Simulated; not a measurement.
# WS2 (layers cut from the bulk crystal): band gap by G0W0 on PBE

How far does one-shot GW move the PBE gap of WS2 (layers cut from the bulk crystal)?

Main program and level: unnamed code; PBE, then G0W0 on it, plane waves, PAW.

Most raw output is cut from this account.

### 1. The starting structure

The cell holds 3 atoms: 2 S and 1 W. Cell: a = 3.160 Å, b = 3.160 Å, c = 29.500 Å, α = 90.0°, β = 90.0°, γ = 120.0°. It derives from WS2. Vacuum lies along c.

The structure was relaxed with PBE-D3(BJ). The runs that relaxed it are not among those shown. Spin-orbit coupling is left out unless a step names it. The Coulomb interaction is cut off across the vacuum.

### 2. Bands along the symmetry lines

Levels along a band path, at the cheap level, show where the edges lie and whether the meshes to come will hold them.

This step: DFT, PBE, plane waves, PAW; PAW set soft_1.

The input, input.yaml:

```yaml
crystal:
  lattice:
    - [3.1596916238, 0.0, 0.0]
    - [-1.5798458119, 2.7363732143, 0.0]
    - [0.0, 0.0, 29.5]
  atoms:
    - { symbol: S, position: [0.6666666667, 0.3333333333, 0.4465721937] }
    - { symbol: W, position: [0.3333333333, 0.6666666667, 0.5] }
    - { symbol: S, position: [0.6666666667, 0.3333333333, 0.5534278063] }
  periodic: [true, true, false]
kpoints:
  mp_grid: { grid: [9, 9, 1] }
  band_path:
    path:
      - [0, 0, 0]
      - [0.5, 0, 0]
      - [0.3333333333333, 0.3333333333333, 0]
      - [0, 0, 0]
    npoints: 10
hamiltonian:
  xc: pbe
  pseudopotentials: { kind: paw, paw: { folder: soft_1 } }
scf:
  occupations: { method: fermi_dirac, width: 0.02 }
  n_extra_bands: 5
output:
  eigenvalues: true
  write_density: true
  write_potential: true
  elf: true
  volumetric_format: npy
```

Run with:

```sh
dft run input.yaml --threads 2 --pin off --max-ram 73728MiB --backend cuda --events-out ev --progress --plain --runs-dir out --devices 1 --max-vram 13GiB
```

It took 11 s on 1 × NVIDIA H100 80GB HBM3 (shared by 6 runs) with 2 threads of AMD EPYC 7R13 (Zen 3), shared host; peak memory 0.96 GiB; 3.1 s of CPU time.

This step gave:

```yaml
filled_bands: 13
gap: 1.920 eV
valence_top_at: K
conduction_bottom_at: K
least_direct_gap: 1.920 eV
cell_height: 29.5 Å
thickness_between_outer_atoms: 3.152 Å
ionisation_potential_top_face: 5.685 eV
electron_affinity_top_face: 3.766 eV
```

The gap is direct, at (0.333, 0.333, 0.000).

The electronic bands at the labelled points (eV, zero at the top of the highest nominally filled band):

| point | band 10 | band 11 | band 12 | band 13 | band 14 | band 15 | band 16 | band 17 |
| --- | --- | --- | --- | --- | --- | --- | --- | --- |
| Γ | -2.19 | -1.57 | -1.57 | -0.13 | 2.94 | 2.94 | 3.07 | 3.07 |
| halfway | -2.66 | -1.95 | -1.69 | -0.90 | 2.28 | 2.58 | 3.20 | 4.15 |
| M | -3.40 | -2.19 | -1.22 | -0.95 | 2.95 | 3.37 | 4.05 | 4.75 |
| halfway | -3.47 | -2.80 | -2.20 | -0.43 | 2.62 | 3.64 | 3.81 | 4.83 |
| K | -3.90 | -3.29 | -2.43 | 0.00 | 1.92 | 3.29 | 4.07 | 5.64 |
| halfway | -3.48 | -2.25 | -1.38 | -0.88 | 2.00 | 2.83 | 3.02 | 4.59 |
| Γ | -2.19 | -1.57 | -1.57 | -0.13 | 2.94 | 2.94 | 3.07 | 3.07 |

Valence density in the ca plane at fractional y = 0.333, with atoms of S within 0.2 Å of it. It is the smooth field of the valence electrons, not physical close to the nuclei.

Values in units of 1e-1 e/Å³, 5 rows by 16 columns, each cell a mean:
```
0.0 0.0 0.0 0.0 0.0 0.2 3.7 9.2 4.9 5.0 9.2 3.5 0.2 0.0 0.0 0.0
0.0 0.0 0.0 0.0 0.0 0.3 6.3 7.4 5.6 5.8 7.5 6.1 0.2 0.0 0.0 0.0
0.0 0.0 0.0 0.0 0.0 0.2 3.8 9.1 5.0 5.1 9.1 3.6 0.2 0.0 0.0 0.0
0.0 0.0 0.0 0.0 0.0 0.1 0.9 3.0 5.3 5.2 2.9 0.8 0.1 0.0 0.0 0.0
0.0 0.0 0.0 0.0 0.0 0.1 0.8 2.8 5.1 5.0 2.8 0.8 0.1 0.0 0.0 0.0
```
Columns run along c (16.0 Å, from fractional 0.20 to 0.74 of the cell), rows up along a (3.2 Å). Atoms in or near the plane, at fractional coordinates: S at (0.45, 0.67), S at (0.55, 0.67).

Electrostatic potential energy in the ca plane at fractional y = 0.333, with atoms of S within 0.2 Å of it. With pseudopotentials it is smooth inside the atoms' cores, unlike the true potential.

Values in eV, 5 rows by 16 columns, each cell a mean:
```
  0   0   0   0   0   0  -9 -31 -11 -11 -31  -8   0   0   0   0
  0   0   0   0   0   0 -18 -42 -14 -15 -42 -17   0   0   0   0
  0   0   0   0   0   0  -9 -32 -11 -11 -32  -8   0   0   0   0
  0   0   0   0   0   0  -2  -6 -16 -15  -6  -2   0   0   0   0
  0   0   0   0   0   0  -2  -5 -15 -15  -5  -2   0   0   0   0
```
Columns run along c (16.0 Å, from fractional 0.20 to 0.74 of the cell; values clipped at the 3rd and 97th percentile), rows up along a (3.2 Å). Atoms in or near the plane, at fractional coordinates: S at (0.45, 0.67), S at (0.55, 0.67).

### 3. G0W0 on the 9×9×1 mesh

Now the one-shot GW correction: screening in the RPA, then the self-energy of the levels asked for. This step takes PAW set soft_1 files.

This step: G0W0 on PBE, plane waves, PAW; PAW set soft_1.

input.yaml, the sections that differ from step 2:

```yaml
kpoints:
  mp_grid: { grid: [9, 9, 1] }
scf:
  occupations: { method: fixed }
  convergence: { dr2_threshold: 1.0e-10 }
gw:
  n_empty_bands: 339
  ecut_chi: 70.0
  qp_bands: [v2, c2]
  qp_kpoints: band_edges
  screening: { model: contour_deformation }
# crystal, hamiltonian: as in step 2
# output: removed
```

The job ended after 49 s (1 × NVIDIA H100 80GB HBM3 (shared by 6 runs) with 2 threads; peak memory 1.7 GiB).

This step gave:

```
bands summed                                 : 352
plane waves in the screening matrix          : 329
q-points in the mesh                         : 81
G0W0 gap on the mesh                         : 2.747 eV
k of the valence top                         : 0.3333, 0.3333, 0
k of the conduction bottom                   : 0.3333, 0.3333, 0
starting gap on the mesh                     : 1.920 eV
Z at the valence top                         : 0.7446
Z at the conduction bottom                   : 0.7453
least direct G0W0 gap on the computed points : 2.747 eV
```

The gap on the mesh goes from 1.92 eV to 2.75 eV, a correction of +0.83 eV. Between the two edge states, bare exchange in place of the xc potential would open the gap by 4.74 eV, and correlation takes back 3.91 eV.

Limits: finite bands, cutoff and mesh; coarse mesh for a sheet; no spin-orbit coupling. v1 is the top filled band, c1 the lowest empty one. Levels before and after the correction, in eV, zero at the valence-band top of each column:

|  | conduction bottom | valence top |
| --- | --- | --- |
| Kohn-Sham | 1.92 | 0.00 |
| G0W0 | 2.75 | 0.00 |

|  | level | occupation | energy (eV) |
| --- | --- | --- | --- |
| Kohn-Sham | (0.333 0.333 0) v2 | 2 | -2.430 |
| Kohn-Sham | (0.333 0.333 0) v1 | 2 | 0.000 |
| Kohn-Sham | (0.333 0.333 0) c1 | 0 | 1.920 |
| Kohn-Sham | (0.333 0.333 0) c2 | 0 | 3.294 |
| G0W0 | (0.333 0.333 0) v2 | 2 | -2.662 |
| G0W0 | (0.333 0.333 0) v1 | 2 | 0.000 |
| G0W0 | (0.333 0.333 0) c1 | 0 | 2.747 |
| G0W0 | (0.333 0.333 0) c2 | 0 | 4.170 |

The parts of the quasiparticle energy at the two band edges (eV; QP = start + Σx + Σc − Vxc):

| run | edge | start | Σx | Σc | Vxc | Z | QP |
| --- | --- | --- | --- | --- | --- | --- | --- |
| G0W0 | valence top | -5.69 | -18.82 | 0.51 | -18.15 | 0.74 | -5.85 |
| G0W0 | conduction bottom | -3.77 | -15.84 | -3.41 | -19.91 | 0.75 | -3.10 |

### 4. What spin-orbit coupling does to the gap

Spin-orbit coupling can split or shift the edges; a non-collinear run measures by how much.

This step: DFT, PBE with spin-orbit coupling, plane waves, PAW; PAW set soft_1.

The input, input.yaml:

```yaml
crystal:
  lattice:
    - [3.1596916238, 0.0, 0.0]
    - [-1.5798458119, 2.7363732143, 0.0]
    - [0.0, 0.0, 29.5]
  atoms:
    - { symbol: S, position: [0.6666666667, 0.3333333333, 0.4465721937] }
    - { symbol: W, position: [0.3333333333, 0.6666666667, 0.5] }
    - { symbol: S, position: [0.6666666667, 0.3333333333, 0.5534278063] }
  periodic: [true, true, false]
kpoints:
  mp_grid: { grid: [9, 9, 1] }
  band_path:
    path: [[0.0, 0.0, 0.0], [0.5, 0.0, 0.0], [0.3333333333, 0.3333333333, 0.0]]
    npoints: 1
hamiltonian:
  xc: pbe
  pseudopotentials: { kind: paw_fr, paw: { folder: soft_1 } }
scf:
  occupations: { method: fixed }
  n_extra_bands: 10
magnetization:
  noncollinear: true
  spin_orbit: true
output:
  eigenvalues: true
```

Wall time 8.5 s (1 × NVIDIA H100 80GB HBM3 (shared by 6 runs) with 2 threads); peak memory 0.95 GiB.

Numbers from this step:

| Item | Value |
| --- | --- |
| gap | 1.661 eV |
| valence top at | K |
| conduction bottom at | K |
| least direct gap | 1.661 eV |
| cell height | 29.5 Å |
| thickness between outer atoms | 3.152 Å |
| ionisation potential (top face) | 5.466 eV |
| electron affinity (top face) | 3.805 eV |

The gap stands −0.26 eV against PBE.

With spin-orbit coupling the PBE gap goes from 1.920 eV to 1.661 eV, a change of −0.259 eV, read at the same corners and edge points and on the mesh. Added to the G0W0 gap, 2.747 eV, it gives 2.489 eV.

### 5. Outcome

```json
{"PBE gap": "1.92 eV, direct", "G0W0 gap on the mesh": "2.75 eV, from k = (0.333, 0.333, 0.000) to k = (0.333, 0.333, 0.000)", "with the spin-orbit change": "2.49 eV", "GW settings": "9×9×1 mesh, 339 empty bands, screening to 70 eV, PAW set soft_1 files", "known limits": "not at the basis limit; coarse mesh for a sheet"}
```

What this shows: G0W0 changes the gap by +0.83 eV, from 1.92 eV to 2.75 eV on the mesh: the valence edge shifts by −0.16 eV and the conduction edge by +0.66 eV on the run's own scale; in a sheet such absolute shifts are far from their band limit. Z is 0.74 and 0.75 at the edges, as usual for well-defined quasiparticles. The GW step took 49 s, about 4.6 times the 11 s of the PBE step. The run is at finite bands, cutoff and mesh; with a second rung (148 bands and 38 eV gave 2.77 eV, 352 bands and 70 eV 2.75 eV), a line in one over the bands estimates the limit at 2.73 eV on this mesh. The mesh in the plane is coarse for a sheet; gap and any exciton binding can still move on denser ones.

[Paths, hosts, dates, memory and timing lines, banners, echoed tables and standing remarks are left out of the program output.]

[Logs are printed without paths, hosts, clocks, repeated set-up lines and the standing remarks that a program may print on its own settings, such as how far it seeks lower states.]

[Runs of the session that timed out or met a known fault of the program may be left out.]

[Cells called generated may have been cut or substituted from an entry of the Crystallography Open Database or the Materials Project.]

[Hosts, paths, dates, database ids (printed as entryN), source tags and the programs' standing remarks are cut or masked in the printed files.]
